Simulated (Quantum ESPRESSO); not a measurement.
# CaS (Oldhamite): interpolated phonons against the q mesh

Wanted: the dispersion of CaS (Oldhamite) from q meshes of several sizes.

Main program and level: Quantum ESPRESSO 7.5; DFT LDA, scalar-relativistic, plane waves, PseudoDojo stringent norm-conserving pseudopotentials.

Report form: the programs' logs are mostly left out.

The database entry behind the starting cell differs from later determinations by our own check (0.1 to 0.3 % short, probably kX units), so it need not match the best structure at ambient conditions.

### 1. Starting point

It takes space group Fm-3m (No. 225, cubic). Conventional cell: a = 5.686 Å, b = 5.686 Å, c = 5.686 Å, α = 90.00°, β = 90.00°, γ = 90.00°. Nearest to Ca lie 6 S at 2.84 Å. S has 6 Ca at 2.84 Å nearest. Farther neighbours and most contacts between anions are not listed.

### 2. A first look

A cheap run with smearing and empty bands tells whether the crystal has a gap, which decides between fixed occupations and smearing later on.

Contents of probe.in:

```
&CONTROL
  calculation = 'scf'
  prefix      = 'x'
  outdir      = './tmp'
  pseudo_dir  = './pseudo'
  tprnfor     = .true.
  tstress     = .true.
  verbosity   = 'high'
/
&SYSTEM
  ibrav       = 0
  nat         = 2
  ntyp        = 2
  ecutwfc     = 72.0
  occupations = 'smearing'
  smearing    = 'gaussian'
  degauss     = 0.01
/
&ELECTRONS
  conv_thr         = 1.0d-07
  mixing_beta      = 0.7
  electron_maxstep = 100
/
ATOMIC_SPECIES
 Ca     40.0780  Ca.upf
 S      32.0600  S.upf
CELL_PARAMETERS angstrom
    -2.843000000    0.000000000    2.843000000
     0.000000000    2.843000000    2.843000000
    -2.843000000    2.843000000    0.000000000
ATOMIC_POSITIONS crystal
 Ca     0.000000000   0.000000000   0.000000000
 S      0.500000000   0.500000000   0.500000000
K_POINTS automatic
 6 6 6 0 0 0
```

Command:

```console
$ OMP_NUM_THREADS=1 mpirun -n 4 pw.x -nk 4 -in probe.in > probe.out
```

Wall time 2.2 s (4 MPI ranks of AMD EPYC 9R45, shared host); 7.9 s of CPU time.

Read from the output:

* volume per atom: 22.98 Å³
* pressure: -3.868 GPa
* gap on the k-mesh: 2.139 eV

A gap of 2.1 eV opens on this mesh, so the crystal is taken as an insulator; the start stands at -3.9 GPa.

### 3. Relaxation

Frequencies change by per cents with a per cent of volume, so the structure is first brought to rest at this level of theory.

Contents of relax.in:

```
&CONTROL
  calculation   = 'vc-relax'
  prefix        = 'x'
  outdir        = './tmp'
  pseudo_dir    = './pseudo'
  tprnfor       = .true.
  tstress       = .true.
  forc_conv_thr = 2.0d-05
  etot_conv_thr = 1.0d-07
  nstep         = 40
/
&SYSTEM
  ibrav       = 0
  nat         = 2
  ntyp        = 2
  ecutwfc     = 72.0
  occupations = 'fixed'
  nbnd        = 10
/
&ELECTRONS
  conv_thr         = 1.0d-11
  mixing_beta      = 0.7
  electron_maxstep = 100
/
&IONS
/
&CELL
  press_conv_thr = 0.1
/
ATOMIC_SPECIES
 Ca     40.0780  Ca.upf
 S      32.0600  S.upf
CELL_PARAMETERS angstrom
    -2.843000000    0.000000000    2.843000000
     0.000000000    2.843000000    2.843000000
    -2.843000000    2.843000000    0.000000000
ATOMIC_POSITIONS crystal
 Ca     0.000000000   0.000000000   0.000000000
 S      0.500000000   0.500000000   0.500000000
K_POINTS automatic
 8 8 8 0 0 0
```

Command:

```console
$ OMP_NUM_THREADS=1 mpirun -n 4 pw.x -nk 4 -in relax.in > relax.out
```

Elapsed: 19 s, on 4 MPI ranks; 74 s of CPU time.

The steps of the relaxation:

| step | energy less that of the first step (eV) | largest force (eV/Å) | pressure (GPa) | volume (Å³) |
| --- | --- | --- | --- | --- |
| 1 | 0.0000 | 0.0000 | -3.89 | 45.96 |
| 2 | -0.0191 | 0.0000 | -2.83 | 45.05 |
| 3 | -0.0355 | 0.0000 | -1.05 | 43.71 |
| 4 | -0.0378 | 0.0000 | 0.08 | 42.97 |
| 5 | -0.0378 | 0.0000 | 0.00 | 43.02 |
| 6 | -0.0378 | 0.0000 | 0.00 | 43.02 |
| 7 | -0.0377 | 0.0000 | 0.00 | 43.02 |

| conventional cell, symmetrised | before | after | change |
| --- | --- | --- | --- |
| a (Å) | 5.686 | 5.562 | -2.2 % |
| b (Å) | 5.686 | 5.562 | -2.2 % |
| c (Å) | 5.686 | 5.562 | -2.2 % |
| volume (Å³/atom) | 22.98 | 21.51 | -6.4 % |

The relaxed structure:

```
Ca S
1.0
    -2.78111    0.00000    2.78111
     0.00000    2.78111    2.78111
    -2.78111    2.78111    0.00000
Ca S
1 1
Direct
  0.00000 0.00000 0.00000
  0.50000 0.50000 0.50000
```

The last row of the table of steps is pw.x's closing run on a basis chosen anew for the final cell, so its energy can jump.

Numbers from this step:

* volume per atom: 21.51 Å³
* pressure: -0.004 GPa
* gap on the k-mesh: 1.973 eV

The volume changes by -6.4 % from the cell with which this run began.

### 4. Ground state

The response is built on this ground state, so it is converged far tighter than an energy would need. With a gap, occupations are fixed, which also allows the response to an electric field.

Contents of scf.in:

```
&CONTROL
  calculation = 'scf'
  prefix      = 'x'
  outdir      = './tmp'
  pseudo_dir  = './pseudo'
  tprnfor     = .true.
  tstress     = .true.
/
&SYSTEM
  ibrav       = 0
  nat         = 2
  ntyp        = 2
  ecutwfc     = 72.0
  occupations = 'fixed'
  nbnd        = 10
/
&ELECTRONS
  conv_thr         = 1.0d-12
  mixing_beta      = 0.7
  electron_maxstep = 100
/
ATOMIC_SPECIES
 Ca     40.0780  Ca.upf
 S      32.0600  S.upf
CELL_PARAMETERS angstrom
    -2.781110266    0.000000000    2.781110266
     0.000000000    2.781110266    2.781110266
    -2.781110266    2.781110266    0.000000000
ATOMIC_POSITIONS crystal
 Ca     0.000000000   0.000000000   0.000000000
 S      0.500000000   0.500000000   0.500000000
K_POINTS automatic
 8 8 8 0 0 0
```

Command:

```console
$ OMP_NUM_THREADS=1 mpirun -n 4 pw.x -nk 4 -in scf.in > scf.out
```

Wall time 4.7 s (4 MPI ranks); 18 s of CPU time.

The cell stands at -0.004 GPa, close enough for phonons.

### 5. Linear response on the mesh

Linear response treats each wavevector in the unit cell, with no supercell; the 4×4×4 mesh fixes the range of the force constants to be had.

Contents of ph.in:

```
phonons
&INPUTPH
  prefix = 'x'
  outdir = './tmp'
  fildyn = 'x.dyn'
  tr2_ph = 1.0d-18
  epsil  = .true.
  ldisp  = .true.
  nq1    = 4
  nq2    = 4
  nq3    = 4
/
```

Command:

```console
$ OMP_NUM_THREADS=1 mpirun -n 4 ph.x -nk 4 -in ph.in > ph.out
```

It took 21 min on 4 MPI ranks.

Read from the output:

```
miss of the charge sum rule                                        : 0.003780 e
largest acoustic frequency at the zone centre before the sum rule  : 1.03 cm⁻¹
highest optical zone-centre mode (no LO-TO term)                   : 242.6 cm⁻¹
lowest optical zone-centre mode                                    : 242.6 cm⁻¹
mean high-frequency dielectric constant                            : 5.425
largest Born charge in size (third of the trace)                   : 2.361 e
lowest mode on the q mesh (acoustic ones at the zone centre apart) : 90.11 cm⁻¹
```

Frequencies (cm⁻¹) at each irreducible wavevector; negative means imaginary. Frequencies by wavevector:

| q (fractions) | star | mode 1 | mode 2 | mode 3 | mode 4 | mode 5 | mode 6 |
| --- | --- | --- | --- | --- | --- | --- | --- |
| 0 0 0 | 1 | 1.03 | 1.03 | 1.03 | 242.6 | 242.6 | 242.6 |
| 0 0 0.25 | 8 | 108.7 | 108.7 | 159.3 | 234.8 | 234.8 | 338.1 |
| 0 0 -0.5 | 4 | 173.3 | 173.3 | 209.2 | 209.2 | 271.8 | 284.5 |
| 0 0.25 0.25 | 6 | 90.11 | 90.11 | 192.1 | 247.8 | 247.8 | 288.4 |
| 0 0.25 -0.5 | 24 | 143.6 | 169.1 | 202.9 | 235 | 251.4 | 273.4 |
| 0 0.25 -0.25 | 12 | 133.9 | 169.8 | 212 | 227.7 | 255.5 | 281.9 |
| 0 -0.5 -0.5 | 3 | 122.3 | 122.3 | 185.2 | 250.3 | 250.3 | 267.1 |
| 0.25 -0.5 -0.25 | 6 | 160.9 | 160.9 | 206 | 231.6 | 260.4 | 260.4 |

Born charge (rows field, columns displacement), before the sum rule (e), principal values of the symmetric part by kind of site:

| atom | atoms with these values | low | middle | high | mean |
| --- | --- | --- | --- | --- | --- |
| Ca1 | 1 | 2.36 | 2.36 | 2.36 | 2.36 |
| S2 | 1 | -2.36 | -2.36 | -2.36 | -2.36 |

In full for S2:

```
-2.36  0.00  0.00
 0.00 -2.36  0.00
 0.00  0.00 -2.36
```

High-frequency dielectric tensor:

```
5.42 0.00 0.00
0.00 5.42 0.00
0.00 0.00 5.42
```

The acoustic modes at Γ come out as far as 1.0 cm⁻¹ from zero, where they should vanish, a small numerical error; the Born charges miss their sum rule by 0.0038 e, which is good.

### 6. Fourier transform to real space

The dynamical matrices of the mesh are Fourier-transformed to force constants in real space, after the long-range dipole part is taken out.

Contents of q2r.in:

```
&INPUT
  fildyn = 'x.dyn'
  zasr   = 'simple'
  flfrc  = 'x.fc'
/
```

Command:

```console
$ q2r.x < q2r.in > q2r.out
```

Elapsed: 0.62 s, on 1 thread.

### 7. Dispersion

From the force constants any wavevector is cheap; points of the mesh come back as solved, but for the sum rule and, in polar crystals, the LO-TO term at Γ; the rest is interpolation.

Contents of matdyn.in:

```
&INPUT
  asr              = 'simple'
  flfrc            = 'x.fc'
  flfrq            = 'x.freq'
  flvec            = 'x.modes'
  q_in_band_form   = .true.
  q_in_cryst_coord = .true.
/
8
  0.0000000   0.0000000   0.0000000  12  ! GAMMA
 -0.0000000   0.5000000   0.5000000  12  ! X
 -0.0000000   0.6250000   0.3750000   1  ! U
 -0.3750000   0.3750000   0.0000000  12  ! K
  0.0000000   0.0000000   0.0000000  12  ! GAMMA
  0.0000000   0.5000000   0.0000000  12  ! L
 -0.2500000   0.5000000   0.2500000  12  ! W
 -0.0000000   0.5000000   0.5000000   1  ! X
```

Command:

```console
$ matdyn.x -in matdyn.in > matdyn.out
```

Wall time 0.6 s (1 thread).

Read from the output:

```
lowest frequency on the path : 0 cm⁻¹
```

Matdyn.x, sum rule simple. The phonon branches at the labelled points (cm⁻¹):

| point | branch 1 | branch 2 | branch 3 | branch 4 | branch 5 | branch 6 |
| --- | --- | --- | --- | --- | --- | --- |
| Γ | 0 | 0 | 0 | 243 | 243 | 353 |
| halfway | 90 | 90 | 192 | 248 | 248 | 288 |
| X | 122 | 122 | 185 | 250 | 250 | 267 |
| halfway | 130 | 143 | 182 | 246 | 256 | 266 |
| U | 150 | 174 | 188 | 235 | 263 | 263 |
| jump to K | 150 | 174 | 188 | 235 | 263 | 263 |
| halfway | 107 | 140 | 187 | 222 | 252 | 314 |
| Γ | 0 | 0 | 0 | 243 | 243 | 353 |
| halfway | 109 | 109 | 159 | 235 | 235 | 338 |
| L | 173 | 173 | 209 | 209 | 272 | 284 |
| halfway | 167 | 168 | 221 | 222 | 260 | 267 |
| W | 161 | 161 | 206 | 232 | 260 | 260 |
| halfway | 136 | 160 | 180 | 248 | 254 | 265 |
| X | 122 | 122 | 185 | 250 | 250 | 267 |

All branches are real along the path.

### 8. Density of states

Sums over the zone need many more wavevectors than were solved, so the interpolation is sampled on a dense mesh.

Contents of matdyn.in:

```
&INPUT
  asr    = 'simple'
  flfrc  = 'x.fc'
  dos    = .true.
  fldos  = 'x.dos'
  nk1    = 14
  nk2    = 14
  nk3    = 14
  deltaE = 1.0
/
```

Command:

```console
$ matdyn.x -in matdyn.in > matdyn.out
```

Wall time 2.3 s (1 thread).

Numbers from this step:

```yaml
share_of_modes_beyond_3i_cm_minus1_on_the_dense_interpolated_mesh: 0
zero_point_energy_per_atom: 38.67 meV
heat_capacity_at_300_k: 22.86 J/(mol atoms K)
vibrational_entropy_at_300_k: 27.27 J/(mol atoms K)
```

The phonon density of states has structure finer than the step of the table below, so its rows give means over 10 cm⁻¹, whole bins alone (the curve runs from 0 to 354 cm⁻¹). Peaks (cm⁻¹: height): total 158.0: 0.0392, 172.0: 0.0694, 212.0: 0.0789, 248.0: 0.0730, 258.0: 0.0668, 264.0: 0.0758; Ca 172.0: 0.0586, 212.0: 0.0225, 248.0: 0.0292, 258.0: 0.0291, 264.0: 0.0197; S 170.0: 0.0133, 212.0: 0.0565, 248.0: 0.0438, 258.0: 0.0377, 264.0: 0.0561.

Tetrahedra. Table of phonon density of states by wavenumber; means over each step; values in 1/cm⁻¹/cell:

| wavenumber (cm⁻¹) | total | Ca | S |
| --- | --- | --- | --- |
| 10 | 1.6e-5 | 1.0e-5 | 6.5e-6 |
| 20 | 6.5e-5 | 3.5e-5 | 2.8e-5 |
| 30 | 2.6e-4 | 1.5e-4 | 1.2e-4 |
| 40 | 6.5e-4 | 3.6e-4 | 2.9e-4 |
| 50 | 0.00110 | 6.2e-4 | 4.8e-4 |
| 60 | 0.00183 | 0.00103 | 7.9e-4 |
| 70 | 0.00279 | 0.00159 | 0.00120 |
| 80 | 0.00408 | 0.00235 | 0.00172 |
| 90 | 0.00575 | 0.00336 | 0.00239 |
| 100 | 0.00834 | 0.00495 | 0.00339 |
| 110 | 0.0109 | 0.00661 | 0.00433 |
| 120 | 0.0161 | 0.00991 | 0.00619 |
| 130 | 0.0219 | 0.0138 | 0.00814 |
| 140 | 0.0245 | 0.0159 | 0.00852 |
| 150 | 0.0289 | 0.0197 | 0.00916 |
| 160 | 0.0329 | 0.0241 | 0.00887 |
| 170 | 0.0483 | 0.0397 | 0.00854 |
| 180 | 0.00761 | 0.00546 | 0.00215 |
| 190 | 0.0117 | 0.00745 | 0.00425 |
| 200 | 0.0168 | 0.0101 | 0.00673 |
| 210 | 0.0466 | 0.0179 | 0.0288 |
| 220 | 0.0202 | 0.00547 | 0.0148 |
| 230 | 0.0438 | 0.0147 | 0.0290 |
| 240 | 0.0532 | 0.0211 | 0.0321 |
| 250 | 0.0575 | 0.0231 | 0.0344 |
| 260 | 0.0549 | 0.0195 | 0.0354 |
| 270 | 0.0265 | 0.00746 | 0.0190 |
| 280 | 0.0128 | 0.00534 | 0.00742 |
| 290 | 0.0100 | 0.00472 | 0.00532 |
| 300 | 0.00778 | 0.00363 | 0.00416 |
| 310 | 0.00657 | 0.00306 | 0.00351 |
| 320 | 0.00556 | 0.00257 | 0.00299 |
| 330 | 0.00457 | 0.00209 | 0.00247 |
| 340 | 0.00338 | 0.00153 | 0.00185 |

Harmonic thermodynamic functions per atom, summed over the density of states scaled to three modes an atom; melting is ignored. Thermodynamic functions:

| T (K) | F_vib (meV/atom) | S (J/mol-atom/K) | C_V (J/mol-atom/K) |
| --- | --- | --- | --- |
| 0 | 38.67 | 0 | 0 |
| 50 | 38.53 | 1.176 | 3.597 |
| 100 | 36.64 | 6.582 | 12.68 |
| 200 | 23.46 | 18.41 | 20.59 |
| 300 | -0.45 | 27.27 | 22.86 |
| 400 | -32.33 | 33.98 | 23.73 |
| 500 | -70.41 | 39.33 | 24.16 |
| 600 | -113.5 | 43.76 | 24.4 |
| 700 | -160.9 | 47.53 | 24.54 |
| 800 | -211.9 | 50.81 | 24.63 |
| 900 | -266.1 | 53.72 | 24.7 |
| 1000 | -323.1 | 56.32 | 24.74 |

At 300 K the heat capacity has reached 92 % of the Dulong-Petit value.

### 9. Zone-centre analysis

A rigid shift of the crystal must cost nothing, but grids and finite bases break this; the acoustic sum rule is imposed before the matrix is diagonalised again. With Born charges the intensities follow, and the static dielectric tensor.

Contents of dynmat.in:

```
&INPUT
  fildyn = 'x.dyn1'
  asr    = 'simple'
  fileig = 'dynmat.eig'
  lperm  = .true.
/
```

Command:

```console
$ dynmat.x -in dynmat.in > dynmat.out
```

Elapsed: 0.57 s, on 1 thread.

Numbers from this step:

- mean static dielectric constant: 11.50

Unit eigenvectors of the mass-weighted matrix after the sum rule; no LO-TO term. The modes at Γ (shares of kinetic energy by element, %):

| mode | frequency (cm⁻¹) | symmetry | Ca % | S % |
| --- | --- | --- | --- | --- |
| 1 | 0.0 | acoustic | 56 | 44 |
| 2 | 0.0 | acoustic | 56 | 44 |
| 3 | 0.0 | acoustic | 56 | 44 |
| 4 | 242.6 | T1u | 44 | 56 |
| 5 | 242.6 | T1u | 44 | 56 |
| 6 | 242.6 | T1u | 44 | 56 |

Displacements in mode 5 (242.6 cm⁻¹), the largest set to 1:
```
Ca1  0.00  0.00 -0.80
S2   0.00  0.00  1.00
```

Degenerate modes summed, no LO-TO term. Lines of the infrared spectrum (strongest = 100):

| position (cm⁻¹) | lines merged | label | IR intensity, relative |
| --- | --- | --- | --- |
| 243 | 3 | T1u | 100 |

Static dielectric tensor (ions relaxed, fixed cell):

```
11.50  0.00  0.00
 0.00 11.50  0.00
 0.00  0.00 11.50
```

The rule moves no optical mode by more than 0.1 cm⁻¹.

### 10. The LO-TO splitting (1 0 0)

A longitudinal polar mode sets up a macroscopic field that stiffens it; the term hangs on the direction from which q goes to zero.

Contents of dynmat.in:

```
&INPUT
  fildyn = 'x.dyn1'
  asr    = 'simple'
  fileig = 'dynmat.eig'
  q(1)   = 1.0
  q(2)   = 0.0
  q(3)   = 0.0
/
```

Command:

```console
$ dynmat.x -in dynmat.in > dynmat.out
```

Run time: 0.57 s. Hardware: 1 thread.

Read from the output:

* highest mode moved by the LO-TO term: 353.1 cm⁻¹

Zone-centre frequencies as printed; negative means imaginary. Modes:

| mode | frequency (cm⁻¹) |
| --- | --- |
| 1 | 0 |
| 2 | 0 |
| 3 | 0 |
| 4 | 242.6 |
| 5 | 242.6 |
| 6 | 353.1 |

The field moves one mode, from 243 to 353 cm⁻¹; the others stay.

### 11. Phonons on a q mesh, q mesh 1×1×1

Linear response treats each wavevector in the unit cell, with no supercell; the 1×1×1 mesh fixes the range of the force constants to be had.

It starts from a fresh copy of the ground state of step 4.

Changes to ph.in since step 5:

```diff
@@ -8,5 +8,5 @@
   ldisp  = .true.
-  nq1    = 4
-  nq2    = 4
-  nq3    = 4
+  nq1    = 1
+  nq2    = 1
+  nq3    = 1
 /
```

Command:

```console
$ OMP_NUM_THREADS=1 mpirun -n 4 ph.x -nk 4 -in ph.in > ph.out
```

Elapsed: 51 s, on 4 MPI ranks.

This step gave:

```
lowest mode on the q mesh (acoustic ones at the zone centre apart) : 242.6 cm⁻¹
```

Frequencies (cm⁻¹) at each irreducible wavevector; negative means imaginary. Frequencies by wavevector:

| q (fractions) | star | mode 1 | mode 2 | mode 3 | mode 4 | mode 5 | mode 6 |
| --- | --- | --- | --- | --- | --- | --- | --- |
| 0 0 0 | 1 | 1.03 | 1.03 | 1.03 | 242.6 | 242.6 | 242.6 |

### 12. Force constants in real space, q mesh 1×1×1

q2r.in is that of step 6.

Command:

```console
$ q2r.x < q2r.in > q2r.out
```

It took 0.57 s on 1 thread.

### 13. Interpolated phonon bands, q mesh 1×1×1

Contents of matdyn.in:

```
&INPUT
  asr              = 'simple'
  flfrc            = 'x.fc'
  flfrq            = 'x.freq'
  flvec            = 'x.modes'
  q_in_band_form   = .true.
  q_in_cryst_coord = .true.
/
8
  0.0000000   0.0000000   0.0000000  12  ! GAMMA
 -0.0000000   0.5000000   0.5000000  12  ! X
 -0.0000000   0.6250000   0.3750000   1  ! U
 -0.3750000   0.3750000   0.0000000  12  ! K
  0.0000000   0.0000000   0.0000000  12  ! GAMMA
  0.0000000   0.5000000   0.0000000  12  ! L
 -0.2500000   0.5000000   0.2500000  12  ! W
 -0.0000000   0.5000000   0.5000000   1  ! X
```

Command:

```console
$ matdyn.x -in matdyn.in > matdyn.out
```

Run time: 0.57 s. Hardware: 1 thread.

Matdyn.x, sum rule simple. The phonon branches at the labelled points (cm⁻¹):

| point | branch 1 | branch 2 | branch 3 | branch 4 | branch 5 | branch 6 |
| --- | --- | --- | --- | --- | --- | --- |
| Γ | 0 | 0 | 0 | 243 | 243 | 353 |
| halfway | 98 | 98 | 98 | 222 | 222 | 328 |
| X | 138 | 138 | 139 | 199 | 199 | 283 |
| halfway | 143 | 143 | 144 | 196 | 196 | 279 |
| U | 156 | 156 | 158 | 186 | 186 | 269 |
| jump to K | 156 | 156 | 181 | 186 | 186 | 254 |
| halfway | 109 | 109 | 109 | 217 | 217 | 323 |
| Γ | 0 | 0 | 0 | 243 | 243 | 353 |
| halfway | 92 | 92 | 92 | 224 | 224 | 332 |
| L | 162 | 162 | 170 | 181 | 181 | 275 |
| halfway | 162 | 162 | 170 | 181 | 181 | 270 |
| W | 162 | 162 | 170 | 181 | 181 | 257 |
| halfway | 148 | 148 | 149 | 192 | 192 | 276 |
| X | 138 | 138 | 139 | 199 | 199 | 283 |

### 14. Sums over the zone, q mesh 1×1×1

Contents of matdyn.in:

```
&INPUT
  asr    = 'simple'
  flfrc  = 'x.fc'
  dos    = .true.
  fldos  = 'x.dos'
  nk1    = 14
  nk2    = 14
  nk3    = 14
  deltaE = 1.0
/
```

Command:

```console
$ matdyn.x -in matdyn.in > matdyn.out
```

It took 2.1 s on 1 thread.

The phonon density of states has structure finer than the step of the table below, so its rows give means over 20 cm⁻¹, whole bins alone (the curve runs from 0 to 354 cm⁻¹). Peaks (cm⁻¹: height): total 160.0: 0.0954, 184.0: 0.109; Ca 160.0: 0.0855, 186.0: 0.0231; S 184.0: 0.0883.

Tetrahedra. The phonon density of states by wavenumber; means over each step; values in 1/cm⁻¹/cell:

| wavenumber (cm⁻¹) | total | Ca | S |
| --- | --- | --- | --- |
| 20 | 2.1e-4 | 1.2e-4 | 9.2e-5 |
| 40 | 0.00139 | 7.8e-4 | 6.1e-4 |
| 60 | 0.00347 | 0.00195 | 0.00152 |
| 80 | 0.00686 | 0.00391 | 0.00296 |
| 100 | 0.0124 | 0.00718 | 0.00519 |
| 120 | 0.0216 | 0.0130 | 0.00859 |
| 140 | 0.0380 | 0.0255 | 0.0125 |
| 160 | 0.0468 | 0.0378 | 0.00894 |
| 180 | 0.0504 | 0.0166 | 0.0338 |
| 200 | 0.0447 | 0.0150 | 0.0298 |
| 220 | 0.0198 | 0.00797 | 0.0118 |
| 240 | 0.0119 | 0.00397 | 0.00797 |
| 260 | 0.0133 | 0.00443 | 0.00883 |
| 280 | 0.00915 | 0.00340 | 0.00575 |
| 300 | 0.00625 | 0.00254 | 0.00371 |
| 320 | 0.00887 | 0.00379 | 0.00508 |
| 340 | 0.00496 | 0.00217 | 0.00279 |

### 15. The two compared: q mesh 4x4x4 and q mesh 1x1x1

Numbers from this step:

* root-mean-square difference on the path: 36.4 cm⁻¹
* largest difference on the path: 100.9 cm⁻¹

The two runs side by side. Further quantities:

| quantity | q mesh 4x4x4 | q mesh 1x1x1 |
| --- | --- | --- |
| CPU time (s, shared host) | 4900 | 220 |

### 16. Linear response on the mesh, q mesh 2×2×2

Linear response treats each wavevector in the unit cell, with no supercell; the 2×2×2 mesh fixes the range of the force constants to be had.

It starts from a fresh copy of the ground state of step 4.

Changes to ph.in since step 11:

```diff
@@ -8,5 +8,5 @@
   ldisp  = .true.
-  nq1    = 1
-  nq2    = 1
-  nq3    = 1
+  nq1    = 2
+  nq2    = 2
+  nq3    = 2
 /
```

Command:

```console
$ OMP_NUM_THREADS=1 mpirun -n 4 ph.x -nk 4 -in ph.in > ph.out
```

The job ended after 3 min (4 MPI ranks; 12 min of CPU time).

Read from the output:

| Quantity | Value |
| --- | --- |
| lowest mode on the q mesh (acoustic ones at the zone centre apart) | 122.3 cm⁻¹ |

Frequencies (cm⁻¹) at each irreducible wavevector; negative means imaginary. Frequencies by wavevector:

| q (fractions) | star | mode 1 | mode 2 | mode 3 | mode 4 | mode 5 | mode 6 |
| --- | --- | --- | --- | --- | --- | --- | --- |
| 0 0 0 | 1 | 1.03 | 1.03 | 1.03 | 242.6 | 242.6 | 242.6 |
| 0 0 -0.5 | 4 | 173.3 | 173.3 | 209.2 | 209.2 | 271.8 | 284.5 |
| 0 -0.5 -0.5 | 3 | 122.3 | 122.3 | 185.2 | 250.3 | 250.3 | 267.1 |

### 17. Force constants in real space, q mesh 2×2×2

q2r.in is that of step 12.

Command:

```console
$ q2r.x < q2r.in > q2r.out
```

Run time: 0.59 s. Hardware: 1 thread.

[end of part 1 of 2]

[Host names and launcher messages were left out of these logs when they were recorded.]

[Logs are printed without paths, hosts, clocks, repeated set-up lines and the standing remarks that a program may print on its own settings, such as how far it seeks lower states.]

[Hosts, paths, dates, database ids (printed as entryN), source tags and the programs' standing remarks are cut or masked in the printed files.]
